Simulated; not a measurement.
# Polarisability and absorbance of two-dimensional Te2Pt

Wanted: the polarisability per area and the absorbance of a Te2Pt sheet.

Calculated with an electronic-structure code; DFT, PBE, plane-wave PAW, default files, scalar-relativistic, independent-particle optical response without local fields.

Report form: the programs' logs are mostly left out.

## 1. Starting point

The cell holds 3 atoms: 1 Pt and 2 Te. Its edges and angles: a = 4.010 Å, b = 4.010 Å, c = 29.001 Å, α = 90.0°, β = 90.0°, γ = 120.0°. It derives from Te2Pt. One layer cut from layered Te2Pt. Vacuum lies along c. The height across the vacuum is the one that the program set for its solve, not the one typed.

As a file:

```cif
data_structure
_symmetry_space_group_name_H-M 'P 1'
_symmetry_Int_Tables_number 1
_cell_length_a 4.0100
_cell_length_b 4.0100
_cell_length_c 29.0010
_cell_angle_alpha 90.000
_cell_angle_beta 90.000
_cell_angle_gamma 120.000
_cell_volume 403.86
loop_
_atom_site_label
_atom_site_type_symbol
_atom_site_fract_x
_atom_site_fract_y
_atom_site_fract_z
_atom_site_occupancy
Pt1 Pt 0.33333 0.66667 0.32069 1
Te2 Te 0.00000 0.00000 0.36552 1
Te3 Te 0.66667 0.33333 0.27585 1
```

## 2. Relaxation

The structure was built or cut out here, so it is relaxed before any spectrum is computed.

This step: DFT, PBE, plane-wave PAW, default files, scalar-relativistic, relaxation.

input.yaml

```yaml
crystal:
  lattice:
    - [4.01, 0.0, 0.0]
    - [-2.005, 3.47276187, 0.0]
    - [0.0, 0.0, 18.6005]
  atoms:
    - { symbol: Pt, position: [0.33333333, 0.66666667, 0.5] }
    - { symbol: Te, position: [0.0, 0.0, 0.56990403] }
    - { symbol: Te, position: [0.66666667, 0.33333333, 0.43009597] }
  periodic: [true, true, false]
kpoints:
  mp_grid: { grid: [8, 8, 1] }
scf:
  occupations: { method: fermi_dirac, width: 0.05 }
hamiltonian:
  xc: pbe
  pseudopotentials: { kind: paw }
output:
  forces: true
  stress: true
relax:
  f_tol: 0.02
  max_steps: 50
  cell: {}
```

On the command line:

```bash
$ dft run input.yaml --threads 4 --pin off --max-ram 8192MiB --backend cpu --events-out ev --progress --plain --runs-dir out
```

The job ended after 10 s (4 threads of Intel Xeon 6975P-C (Granite Rapids), shared host; peak memory 0.78 GiB; 29 s of CPU time).

With the open boundary the program solves in a cell lengthened to 29.0 Å along the normal; volumes below are of that cell.

The steps of the relaxation:

| step | energy less that of the first step (eV) | largest force component (eV/Å) | volume (Å³) |
| --- | --- | --- | --- |
| 1 | 0.0000 | 1.1150 | 403.86 |
| 2 | 0.0092 | 1.0096 | 407.88 |
| 3 | -0.1047 | 0.0684 | 406.91 |
| 4 | -0.1052 | 0.0064 | 406.59 |
| 5* | -0.1053 | 0.0065 | 406.59 |

Relaxation steps marked * repeat the geometry before them on a plane-wave basis chosen anew for their cell, so energy and pressure can jump there. Relaxation step 2 was tried and not accepted.

The run keeps the 12 symmetry operations that it works with, so distortions that break them were not tested.

| cell as run | before | after | change |
| --- | --- | --- | --- |
| a (Å) | 4.010 | 4.024 | +0.3 % |
| b (Å) | 4.010 | 4.024 | +0.3 % |

The atoms that moved most (Å, along periodic axes as changes of fractional coordinates times the final cell, across vacuum about the mean position):

| atom | dx | dy | dz | length |
| --- | --- | --- | --- | --- |
| Te2 | 0.000 | 0.000 | 0.090 | 0.090 |
| Te3 | 0.000 | 0.000 | -0.090 | 0.090 |

The relaxed structure:

```xyz
3
Lattice="4.0235 0.0000 0.0000 -2.0118 3.4845 0.0000 0.0000 0.0000 29.0010" Properties=species:S:1:pos:R:3
Pt    0.0000    2.3230    9.3003
Te    0.0000    0.0000   10.6908
Te    2.0118    1.1615    7.9097
```

The relaxation ends with a largest force component of 0.0065 eV/Å.

## 3. Ground state and bands

The self-consistent density comes first; it also tells whether there is a gap, which decides the occupations and the need for a Drude term.

This step: DFT, PBE, plane-wave PAW, default files, scalar-relativistic, ground state.

The cell differs from the one that the last finished run ended in (c 29.001 → 17.780 Å).

input.yaml

```yaml
crystal:
  lattice:
    - [4.0235176346, 0.0, 0.0]
    - [-2.0117588173, 3.4844684842, 0.0]
    - [0.0, 0.0, 17.78]
  atoms:
    - { symbol: Pt, position: [0.3333333333, 0.6666666667, 0.5] }
    - { symbol: Te, position: [0.0, 0.0, 0.578206291] }
    - { symbol: Te, position: [0.6666666667, 0.3333333333, 0.421793709] }
kpoints:
  mp_grid: { grid: [8, 8, 1] }
  band_path:
    path:
      - [0.0, 0.0, 0.0]
      - [0.5, 0.0, 0.0]
      - [0.33333333, 0.33333333, 0.0]
      - [0.0, 0.0, 0.0]
    npoints: 20
scf:
  occupations: { method: fermi_dirac, width: 0.05 }
  n_extra_bands: 7
hamiltonian:
  xc: pbe
  pseudopotentials: { kind: paw }
output:
  forces: true
  stress: true
  populations: true
  write_bands: true
```

Elapsed: 3.1 s, on 4 threads; peak memory 0.7 GiB; 10 s of CPU time.

Numbers from this step:

```
free energy                  : -26484.0206 eV
Fermi energy                 : 0.8997 eV
gap by band count            : 0.7918 eV
electrons                    : 50
symmetry operations          : 12
gap on the path              : 0.7576 eV
least direct gap on the path : 1.040 eV
```

There is a gap, 0.76 eV on the path, so no carriers' term is needed. The cell is left with forces up to 0.01 eV/Å after its relaxation.

The electronic bands at the labelled points (eV, zero at the Fermi level; v1 is the highest filled band, c1 the lowest empty one):

| point | v4 | v3 | v2 | v1 | c1 | c2 | c3 | c4 |
| --- | --- | --- | --- | --- | --- | --- | --- | --- |
| Γ | -2.24 | -0.99 | -0.36 | -0.36 | 1.97 | 1.97 | 3.42 | 3.75 |
| halfway | -3.04 | -1.60 | -1.08 | -0.79 | 0.45 | 1.62 | 3.57 | 4.49 |
| M | -3.21 | -2.90 | -2.40 | -1.96 | 1.31 | 1.71 | 2.81 | 4.67 |
| halfway | -3.28 | -3.11 | -1.94 | -1.92 | 0.86 | 1.17 | 3.60 | 5.67 |
| K | -3.40 | -2.80 | -2.00 | -2.00 | 0.73 | 0.73 | 4.06 | 6.22 |
| halfway | -3.16 | -1.70 | -1.68 | -0.67 | 0.69 | 0.96 | 4.34 | 4.71 |
| Γ | -2.24 | -0.99 | -0.36 | -0.36 | 1.97 | 1.97 | 3.42 | 3.75 |

## 4. Spectrum

The spectrum is a sum over vertical transitions between filled and empty bands at the fixed density, so many empty bands are needed.

This step: DFT, PBE, plane-wave PAW, default files, scalar-relativistic, independent-particle optical response without local fields.

input.yaml, the sections that differ from step 3:

```yaml
kpoints:
  mp_grid: { grid: [8, 8, 1] }
scf:
  occupations: { method: fixed }
output:
  optics:
    e_range: [0, 10]
    de: 0.05
    sigma: 0.1
    nscf_kmesh: { grid: [15, 15, 1] }
    bands: { spectra_wanted_up_to: 10 }
# crystal, hamiltonian: as in step 3
```

The job ended after 20 s (4 threads; peak memory 1.2 GiB; 70 s of CPU time).

This step gave:

* static polarisability along x: 12.66 Å
* onset (0.5 % absorbance, or the direct gap if higher): 1.040 eV
* strongest absorbance peak: 5.177 eV
* peak absorbance: 20.48 %
* least direct gap on the mesh: 1.040 eV
* bands summed: 55
* spectra valid up to: 14.60 eV
* program's estimate of the k-sum error in Im epsilon: 0.14 %
* electrons in the f-sum: 21.64

The absorbance of the free sheet, E ∥ x or y has structure finer than the step of the table below, so its rows give means over 0.25 eV, whole bins alone (the curve runs from 0 to 10 eV). Peaks (eV: height): 1.400: 18.6, 2.300: 13.7, 3.450: 12.6, 4.700: 17.2, 5.200: 20.4.

Table of absorbance of the free sheet, E ∥ x or y by photon energy; means over each step:

| photon energy (eV) | absorbance of the free sheet, E ∥ x or y (%) |
| --- | --- |
| 0.50 | 0 |
| 0.75 | 0.0270 |
| 1.00 | 4.43 |
| 1.25 | 14.6 |
| 1.50 | 16.1 |
| 1.75 | 12.6 |
| 2.00 | 10.5 |
| 2.25 | 12.5 |
| 2.50 | 12.1 |
| 2.75 | 11.2 |
| 3.00 | 8.11 |
| 3.25 | 9.50 |
| 3.50 | 10.3 |
| 3.75 | 5.52 |
| 4.00 | 4.93 |
| 4.25 | 5.35 |
| 4.50 | 10.4 |
| 4.75 | 15.7 |
| 5.00 | 16.3 |
| 5.25 | 18.8 |
| 5.50 | 14.9 |
| 5.75 | 12.8 |
| 6.00 | 12.1 |
| 6.25 | 8.71 |
| 6.50 | 6.66 |
| 6.75 | 5.46 |
| 7.00 | 6.17 |
| 7.25 | 5.22 |
| 7.50 | 4.86 |
| 7.75 | 4.61 |
| 8.00 | 5.49 |
| 8.25 | 6.76 |
| 8.50 | 7.85 |
| 8.75 | 8.34 |
| 9.00 | 7.79 |
| 9.25 | 7.94 |
| 9.50 | 9.04 |
| 9.75 | 9.90 |

Table of Im polarisability per area, E ∥ x or y by photon energy; read off at these points:

| photon energy (eV) | Im polarisability per area, E ∥ x or y (Å) |
| --- | --- |
| 0.750 | 7.0e-4 |
| 1.000 | 6.21 |
| 1.250 | 21.4 |
| 1.350 | 26.8 |
| 1.500 | 20.0 |
| 1.750 | 12.9 |
| 2.000 | 9.03 |
| 2.250 | 10.7 |
| 2.300 | 10.9 |
| 2.500 | 8.42 |
| 2.750 | 7.61 |
| 3.000 | 4.50 |
| 3.250 | 4.87 |
| 3.400 | 6.63 |
| 3.500 | 5.64 |
| 3.750 | 2.25 |
| 4.000 | 2.00 |
| 4.250 | 1.99 |
| 4.500 | 3.71 |
| 4.750 | 6.50 |
| 5.000 | 5.96 |
| 5.150 | 7.90 |
| 5.250 | 7.20 |
| 5.500 | 5.13 |
| 5.750 | 3.97 |
| 6.000 | 3.67 |
| 6.250 | 2.32 |
| 6.500 | 1.71 |
| 6.750 | 1.33 |
| 7.000 | 1.54 |
| 7.250 | 1.16 |
| 7.500 | 1.09 |
| 7.750 | 0.945 |
| 8.000 | 1.19 |
| 8.250 | 1.40 |
| 8.500 | 1.60 |
| 8.750 | 1.66 |
| 9.000 | 1.46 |
| 9.250 | 1.47 |
| 9.500 | 1.65 |
| 9.750 | 1.76 |
| 10.000 | 2.03 |

Re polarisability per area, E ∥ x or y against photon energy:

photon energy (eV), Re polarisability per area, E ∥ x or y (Å) and a bar from the least value:
```
     0.00       12.7 ################
     0.25       13.0 ################
     0.50       14.1 #################
     0.75       16.8 ####################
     1.00       26.8 ##############################
     1.25       19.8 #######################
     1.50        0.9 ####
     1.75       -0.2 ###
     2.00       -0.2 ###
     2.25        1.7 #####
     2.50       -1.3 ##
     2.75       -2.8 
     3.00       -1.3 ##
     3.25        0.2 ###
     3.50       -2.9 
     3.75       -0.8 ##
     4.00       -0.1 ###
     4.25        2.1 #####
     4.50        3.6 #######
     4.75        0.7 ####
     5.00        1.4 ####
     5.25       -2.0 #
     5.50       -2.9 
     5.75       -2.1 #
     6.00       -2.9 
     6.25       -2.9 
     6.50       -2.5 
     6.75       -1.8 #
     7.00       -1.3 ##
     7.25       -1.4 ##
     7.50       -1.0 ##
     7.75       -0.7 ##
     8.00       -0.4 ###
     8.25       -0.2 ###
     8.50       -0.4 ###
     8.75       -0.4 ###
     9.00       -0.6 ##
     9.25       -0.3 ###
     9.50       -0.4 ###
     9.75       -0.4 ###
    10.00       -0.7 ##
```

## 5. Static response with local fields

Perturbation theory gives the static response with local fields and the functional's kernel, and it needs no empty bands.

This step: DFT, PBE, plane-wave PAW, default files, scalar-relativistic, static field response by perturbation theory with local fields.

input.yaml, the sections that differ from step 4:

```yaml
crystal:
  lattice:
    - [4.0235176346, 0.0, 0.0]
    - [-2.0117588173, 3.4844684842, 0.0]
    - [0.0, 0.0, 17.78]
  atoms:
    - { symbol: Pt, position: [0.3333333333, 0.6666666667, 0.5] }
    - { symbol: Te, position: [0.0, 0.0, 0.578206291] }
    - { symbol: Te, position: [0.6666666667, 0.3333333333, 0.421793709] }
  periodic: [true, true, false]
dielectric: {}
# kpoints, scf, hamiltonian: as in step 4
# output: removed
```

It took 71 s on 4 threads; peak memory 1.8 GiB; 3.3 min of CPU time.

This step gave:

```
static polarisability along x : 11.76 Å
```

Polarisability per area with local fields (Å):

```
11.76  0.00  0.00
 0.00 11.76  0.00
 0.00  0.00  0.44
```

Diagonal elements. Born, by row:

| atom | Z*xx (e) | Z*yy (e) | Z*zz (e) |
| --- | --- | --- | --- |
| Pt1 | 1.479 | 1.479 | -0.052 |
| Te2 | -0.739 | -0.739 | 0.026 |
| Te3 | -0.739 | -0.739 | 0.026 |

The principal values of the polarisability per area with local fields are 0.44, 11.76 and 11.76 Å.

## 6. Results

```yaml
gap_on_the_path: 0.758 eV
least_direct_gap_on_the_path: 1.04 eV
static_polarisability_along_x: 12.7 Å
onset_0p5_absorbance_or_the_direct_gap_if_higher: 1.04 eV
strongest_absorbance_peak: 5.18 eV
peak_absorbance: 20.5 %
static_polarisability_along_x_static_response_with_local_fields: 11.8 Å
```

What this shows: At this level (PBE, independent particles) the Te2Pt sheet has a static in-plane polarisability of 12.66 Å (11.76 Å with local fields) and absorbs 13.3 % of green light at normal incidence. The gap is indirect (0.76 eV), so absorption without phonons can begin only at the direct gap of 1.04 eV. Lines 0.1 eV wide carry a tail of absorption under the direct gap, past the threshold already at 0.91 eV. In the base run the highest peak of the absorbance is 20.5 % of normally incident light, at 5.18 eV (E ∥ x, up to 10 eV). With local fields and the functional's kernel the static response is 11.8 against 12.7 for independent particles (-7 %). In the base spectrum excitons and phonon-assisted transitions are missing, and so are local fields; PBE gaps are as a rule too small, which pulls the onset down and the polarisability up. In the base run ε includes the program's bounded estimate of what the bands above those summed add. Spin-orbit coupling is left out although heavy atoms are present. In the base run the cell is 17.8 Å high, and the in-plane polarisability is (ε − 1) times that height over 4π; a run in another cell uses its own height.

[Logs are printed without paths, hosts, clocks, repeated set-up lines and the standing remarks that a program may print on its own settings, such as how far it seeks lower states.]

[Hosts, paths, dates, database ids (printed as entryN), source tags and the programs' standing remarks are cut or masked in the printed files.]
